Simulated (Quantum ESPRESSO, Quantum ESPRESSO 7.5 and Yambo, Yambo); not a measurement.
# SnS2 (P-3m1): G0W0 with Yambo, start to end

Aim: the G0W0 gap of SnS2 (P-3m1) on PBE, step by step.

Main program and level: Quantum ESPRESSO 7.5 and Yambo 5.3.0; PBE and many-body steps on it, plane waves.

Report form: the programs' logs are mostly left out.

## 1. Starting point

The structure is trigonal, space group P-3m1 (No. 164). Conventional cell: a = 3.646 Å, b = 3.646 Å, c = 5.893 Å, α = 90.00°, β = 90.00°, γ = 120.00°. Nearest to Sn lie 6 S at 2.58 Å. S has 3 Sn at 2.58 Å nearest. Farther neighbours and most contacts between anions are not listed.

Geometry: measured lattice (from a paper); atoms relaxed with PBE; the structure entry is the Materials Project's. The runs that relaxed it are not among those shown.

## 2. Ground state

This step: Quantum ESPRESSO 7.5; DFT, PBE, plane waves, norm-conserving pseudopotentials.

The ground-state density comes first.

The input, pw.in:

```
&control
  calculation = 'scf'
  prefix = 'x'
  outdir = 'o'
  pseudo_dir = 'pseudo'
/
&system
  ibrav = 0
  nat = 3
  ntyp = 2
  ecutwfc = 84.0
  nbnd = 22
  force_symmorphic = .true.
/
&electrons
  conv_thr = 1e-10
  electron_maxstep = 80
  mixing_beta = 0.5
/
ATOMIC_SPECIES
  Sn 118.71 Sn.upf
  S 32.06 S.upf
CELL_PARAMETERS angstrom
  3.6455998776 0.0000000284 0.0000000000
  -1.8227999634 3.1571820918 0.0000000000
  0.0000000000 0.0000000000 5.8934000000
ATOMIC_POSITIONS crystal
  Sn 0.0000000000 0.0000000000 0.0000000000
  S 0.3333333333 0.6666666667 0.2527495579
  S 0.6666666667 0.3333333333 0.7472504421
K_POINTS automatic
  6 6 4 0 0 0
```

Launch:

```
$ OMP_NUM_THREADS=1 mpirun -n 4 pw.x -nk 4 -in pw.in > pw.out
```

It took 30 s on 4 MPI ranks of Intel Xeon Platinum 8259CL at 2.50GHz (Skylake/Cascade Lake), shared host; peak memory 0.39 GiB; 2 min of CPU time.

This step gave:

```
total energy               : -6630.9334 eV
gap                        : 1.444 eV
k of the valence top       : 0, 0, 0
k of the conduction bottom : 0, -0.5, 0.25
least direct gap           : 1.885 eV
```

The gap is indirect, with the least direct gap 0.44 eV higher.

## 3. Bands along the symmetry lines

The cheap functional maps the bands first; the places of the edges decide which points the dearer methods must see.

The input, pw.in:

```
&control
  calculation = 'bands'
  prefix = 'x'
  outdir = 'o'
  pseudo_dir = 'pseudo'
/
&system
  ibrav = 0
  nat = 3
  ntyp = 2
  ecutwfc = 84.0
  nbnd = 23
  force_symmorphic = .true.
/
&electrons
  conv_thr = 1e-9
  electron_maxstep = 80
  diago_full_acc = .true.
  diago_thr_init = 5e-6
/
ATOMIC_SPECIES
  Sn 118.71 Sn.upf
  S 32.06 S.upf
CELL_PARAMETERS angstrom
  3.6455998776 0.0000000284 0.0000000000
  -1.8227999634 3.1571820918 0.0000000000
  0.0000000000 0.0000000000 5.8934000000
ATOMIC_POSITIONS crystal
  Sn 0.0000000000 0.0000000000 0.0000000000
  S 0.3333333333 0.6666666667 0.2527495579
  S 0.6666666667 0.3333333333 0.7472504421
K_POINTS crystal
  75
  0.00000000 0.00000000 0.00000000 1
  0.06250000 -0.00000000 0.00000000 1
  0.12500000 -0.00000001 0.00000000 1
  0.18750000 -0.00000001 0.00000000 1
  0.25000001 -0.00000001 0.00000000 1
  0.31250001 -0.00000001 0.00000000 1
  0.37500001 -0.00000002 0.00000000 1
  0.43750001 -0.00000002 0.00000000 1
  0.50000001 -0.00000002 0.00000000 1
  0.47916668 0.04166665 0.00000000 1
  0.45833334 0.08333331 0.00000000 1
  0.43750001 0.12499998 0.00000000 1
  0.41666667 0.16666665 0.00000000 1
  0.39583334 0.20833331 0.00000000 1
  0.37500001 0.24999998 0.00000000 1
  0.35416667 0.29166664 0.00000000 1
  0.33333334 0.33333331 0.00000000 1
  0.29166667 0.29166665 0.00000000 1
  0.25000000 0.24999998 0.00000000 1
  0.20833334 0.20833332 0.00000000 1
  0.16666667 0.16666665 0.00000000 1
  0.12500000 0.12499999 0.00000000 1
  0.08333334 0.08333333 0.00000000 1
  0.04166667 0.04166666 0.00000000 1
  0.00000000 0.00000000 0.00000000 1
  0.00000000 0.00000000 0.06250000 1
  0.00000000 0.00000000 0.12500000 1
  0.00000000 0.00000000 0.18750000 1
  0.00000000 0.00000000 0.25000000 1
  0.00000000 0.00000000 0.31250000 1
  0.00000000 0.00000000 0.37500000 1
  0.00000000 0.00000000 0.43750000 1
  0.00000000 0.00000000 0.50000000 1
  0.06250000 -0.00000000 0.50000000 1
  0.12500000 -0.00000001 0.50000000 1
  0.18750000 -0.00000001 0.50000000 1
  0.25000001 -0.00000001 0.50000000 1
  0.31250001 -0.00000001 0.50000000 1
  0.37500001 -0.00000002 0.50000000 1
  0.43750001 -0.00000002 0.50000000 1
  0.50000001 -0.00000002 0.50000000 1
  0.47916668 0.04166665 0.50000000 1
  0.45833334 0.08333331 0.50000000 1
  0.43750001 0.12499998 0.50000000 1
  0.41666667 0.16666665 0.50000000 1
  0.39583334 0.20833331 0.50000000 1
  0.37500001 0.24999998 0.50000000 1
  0.35416667 0.29166664 0.50000000 1
  0.33333334 0.33333331 0.50000000 1
  0.29166667 0.29166665 0.50000000 1
  0.25000000 0.24999998 0.50000000 1
  0.20833334 0.20833332 0.50000000 1
  0.16666667 0.16666665 0.50000000 1
  0.12500000 0.12499999 0.50000000 1
  0.08333334 0.08333333 0.50000000 1
  0.04166667 0.04166666 0.50000000 1
  0.00000000 0.00000000 0.50000000 1
  0.50000001 -0.00000002 0.50000000 1
  0.50000001 -0.00000002 0.43750000 1
  0.50000001 -0.00000002 0.37500000 1
  0.50000001 -0.00000002 0.31250000 1
  0.50000001 -0.00000002 0.25000000 1
  0.50000001 -0.00000002 0.18750000 1
  0.50000001 -0.00000002 0.12500000 1
  0.50000001 -0.00000002 0.06250000 1
  0.50000001 -0.00000002 0.00000000 1
  0.33333334 0.33333331 0.50000000 1
  0.33333334 0.33333331 0.43750000 1
  0.33333334 0.33333331 0.37500000 1
  0.33333334 0.33333331 0.31250000 1
  0.33333334 0.33333331 0.25000000 1
  0.33333334 0.33333331 0.18750000 1
  0.33333334 0.33333331 0.12500000 1
  0.33333334 0.33333331 0.06250000 1
  0.33333334 0.33333331 0.00000000 1
```

The job ended after 22 s (4 MPI ranks; peak memory 0.32 GiB).

Numbers from this step:

* gap: 1.368 eV
* k of the valence top: 0.0833, 0.0833, 0
* k of the conduction bottom: 0.5, 0, 0.3125
* least direct gap: 1.885 eV

The gap is 1.368 eV, −0.076 eV from the run before at this level.

The electronic bands at the labelled points (eV, zero at the top of the highest filled band):

```csv
point,band 14,band 15,band 16,band 17,band 18,band 19,band 20,band 21
Γ,-0.60,-0.35,-0.35,-0.03,1.89,3.70,5.45,5.45
halfway,-2.17,-1.81,-0.21,-0.14,2.58,4.66,6.11,6.24
M,-2.78,-2.49,-1.09,-0.29,1.70,4.45,5.87,6.03
halfway,-3.12,-2.72,-1.19,-1.13,2.02,5.75,6.09,6.67
K,-3.52,-3.19,-1.46,-1.46,1.91,6.83,6.83,7.68
halfway,-3.24,-1.27,-1.16,-0.17,2.72,5.66,5.74,6.38
Γ,-0.60,-0.35,-0.35,-0.03,1.89,3.70,5.45,5.45
halfway,-0.65,-0.65,-0.27,-0.27,2.61,3.74,5.31,5.31
A,-0.69,-0.69,-0.20,-0.20,3.10,3.76,5.18,5.18
halfway,-1.65,-1.63,-1.33,-0.40,2.30,5.14,6.24,6.37
L,-2.31,-1.83,-0.76,-0.66,1.43,4.64,5.46,6.34
halfway,-3.39,-2.59,-0.58,-0.41,2.29,5.08,5.82,6.24
H,-4.06,-3.58,-0.37,-0.37,2.96,5.24,5.24,6.98
halfway,-2.58,-1.76,-0.87,-0.76,2.70,5.34,6.31,6.31
A,-0.69,-0.69,-0.20,-0.20,3.10,3.76,5.18,5.18
jump to L,-2.31,-1.83,-0.76,-0.66,1.43,4.64,5.46,6.34
halfway,-2.41,-2.38,-0.75,-0.47,1.41,4.56,6.18,6.41
M,-2.78,-2.49,-1.09,-0.29,1.70,4.45,5.87,6.03
jump to H,-4.06,-3.58,-0.37,-0.37,2.96,5.24,5.24,6.98
halfway,-3.83,-3.39,-0.90,-0.90,2.41,5.97,5.97,7.35
K,-3.52,-3.19,-1.46,-1.46,1.91,6.83,6.83,7.68
```

## 4. Empty states on the mesh, 6×6×4 mesh, 117 bands

The sums over transitions need many empty states on a uniform mesh; this step solves for them.

The input, pw.in:

```
&control
  calculation = 'nscf'
  prefix = 'x'
  outdir = 'o'
  pseudo_dir = 'pseudo'
/
&system
  ibrav = 0
  nat = 3
  ntyp = 2
  ecutwfc = 84.0
  nbnd = 117
  force_symmorphic = .true.
/
&electrons
  conv_thr = 1e-9
  electron_maxstep = 80
  diago_full_acc = .true.
  diago_thr_init = 5e-6
/
ATOMIC_SPECIES
  Sn 118.71 Sn.upf
  S 32.06 S.upf
CELL_PARAMETERS angstrom
  3.6455998776 0.0000000284 0.0000000000
  -1.8227999634 3.1571820918 0.0000000000
  0.0000000000 0.0000000000 5.8934000000
ATOMIC_POSITIONS crystal
  Sn 0.0000000000 0.0000000000 0.0000000000
  S 0.3333333333 0.6666666667 0.2527495579
  S 0.6666666667 0.3333333333 0.7472504421
K_POINTS automatic
  6 6 4 0 0 0
```

The job ended after 51 s (4 MPI ranks; peak memory 0.5 GiB).

This step gave:

```yaml
gap: 1.444 eV
k_of_the_valence_top: 0, 0, 0
k_of_the_conduction_bottom: 0, -0.5, 0.25
least_direct_gap: 1.885 eV
k_points_computed: 24
lowest_point_of_the_top_converged_band_above_the_valence_top: 65.5648 eV
```

On this mesh the gap is 1.444 eV.

## 5. Conversion and set-up

This step: Yambo 5.3.0; conversion and set-up on PBE, plane waves, norm-conserving pseudopotentials.

The states are converted to the many-body program's format and the q mesh is built.

Launch:

```
$ (cd o/x.save; p2y > p2y.log; mv SAVE ../..); yambo > setup.log
```

## 6. Screening and self-energy, 6×6×4 mesh, 117 bands, screening to 149.7 eV

G0W0 replaces the xc potential by the self-energy, built once from these orbitals. Only a window of levels is corrected, while the sums run over the empty bands that the input names.

This step: G0W0 on PBE, plane waves, norm-conserving pseudopotentials.

The input, gw1.in:

```
HF_and_locXC
gw0
dyson
ppa
em1d
rim_cut
RandQpts= 1000000
RandGvec= 1 RL
EXXRLvcs= 84 Ry
VXCRLvcs= 336 Ry
Chimod= "HARTREE"
% BndsRnXp
 1 | 117 |
%
NGsBlkXp= 11 Ry
% LongDrXp
 1 | 1 | 1 |
%
% GbndRnge
 1 | 117 |
%
DysSolver= "n"
ExtendOut
PPAPntXp= 27.21138 eV
% QPkrange
 1 | 1 | 16 | 19 |
 11 | 11 | 16 | 19 |
%
```

Launch:

```
$ OMP_NUM_THREADS=1 mpirun -n 4 yambo -F gw1.in -J gw1 -C gw1 > gw1.log
```

This step gave:

| Item | Value |
| --- | --- |
| G0W0 gap on the points computed | 2.401 eV |
| starting gap on the mesh | 1.444 eV |
| k of the valence top | 0, 0, 0 |
| k of the conduction bottom | 0, -0.5, 0.25 |
| least direct G0W0 gap on the computed points | 2.812 eV |
| Z at the valence top | 0.7710 |
| Z at the conduction bottom | 0.7977 |

The gap on the mesh goes from 1.44 eV to 2.40 eV, a correction of +0.96 eV.

Limits: finite bands, cutoff and mesh; no spin-orbit coupling. v1 is the top filled band, c1 the lowest empty one. Levels before and after the correction, in eV, zero at the valence-band top of each column:

```csv
,conduction bottom,valence top
Kohn-Sham,1.44,0.00
G0W0,2.40,0.00
```

```csv
,level,energy (eV)
Kohn-Sham,Γ v2,-0.317
Kohn-Sham,Γ v1,0.000
Kohn-Sham,Γ c1,1.920
Kohn-Sham,Γ c2,3.729
Kohn-Sham,(0 -0.5 0.25) v2,-0.722
Kohn-Sham,(0 -0.5 0.25) v1,-0.441
Kohn-Sham,(0 -0.5 0.25) c1,1.444
Kohn-Sham,(0 -0.5 0.25) c2,4.586
G0W0,Γ v2,-0.241
G0W0,Γ v1,0.000
G0W0,Γ c1,2.897
G0W0,Γ c2,4.641
G0W0,(0 -0.5 0.25) v2,-0.765
G0W0,(0 -0.5 0.25) v1,-0.410
G0W0,(0 -0.5 0.25) c1,2.401
G0W0,(0 -0.5 0.25) c2,5.482
```

## 7. Where the time went

Times are wall times on the hardware named with each run, good to a factor of about two.

```csv
step,time,memory (GiB)
ground state,30 s,0.39
bands along the symmetry lines,22 s,0.32
empty states on the mesh,51 s,0.5
```

## 8. Results

```json
{"PBE gap": "1.37 eV, indirect", "G0W0 gap on the mesh": "2.40 eV", "G0W0 gap over the zone (rigid shift)": "2.33 eV", "GW settings": "6×6×4 mesh, 117 bands, screening to 149.7 eV, Godby-Needs plasmon pole", "known limits": "not at the basis limit; no spin-orbit coupling"}
```

What this shows: G0W0 moves the gap on the mesh from 1.44 eV to 2.40 eV (+0.96 eV), with Z of 0.77 and 0.80 at the edges. The mesh misses the band edges by 0.08 eV in all; a rigid shift gives 2.33 eV for the zone. Only 2 of the mesh's irreducible points were corrected, so a valley elsewhere could overtake. The dearest step here is «screening and self-energy». Bands and cutoff are finite, so the gap is not at the basis limit. The miss can reach some tenths of an eV and take either sign; the mesh is an error of its own. In the G0W0 run levels were corrected at 2 k points alone, so a gap called «on the mesh» is the least over those, and an edge elsewhere would be missed. A denser mesh or path gives a starting gap of 1.37 eV: the GW mesh misses a band edge, so its gaps are not the fundamental one. The many-body steps are scalar-relativistic: spin-orbit coupling is not in them.

[Paths, hosts, dates, memory and timing lines, banners, echoed tables and standing remarks are left out of the program output.]

[Logs are printed without paths, hosts, clocks, repeated set-up lines and the standing remarks that a program may print on its own settings, such as how far it seeks lower states.]

[Runs of the session that timed out or met a known fault of the program may be left out.]

[Hosts, paths, dates, database ids (printed as entryN), source tags and the programs' standing remarks are cut or masked in the printed files.]
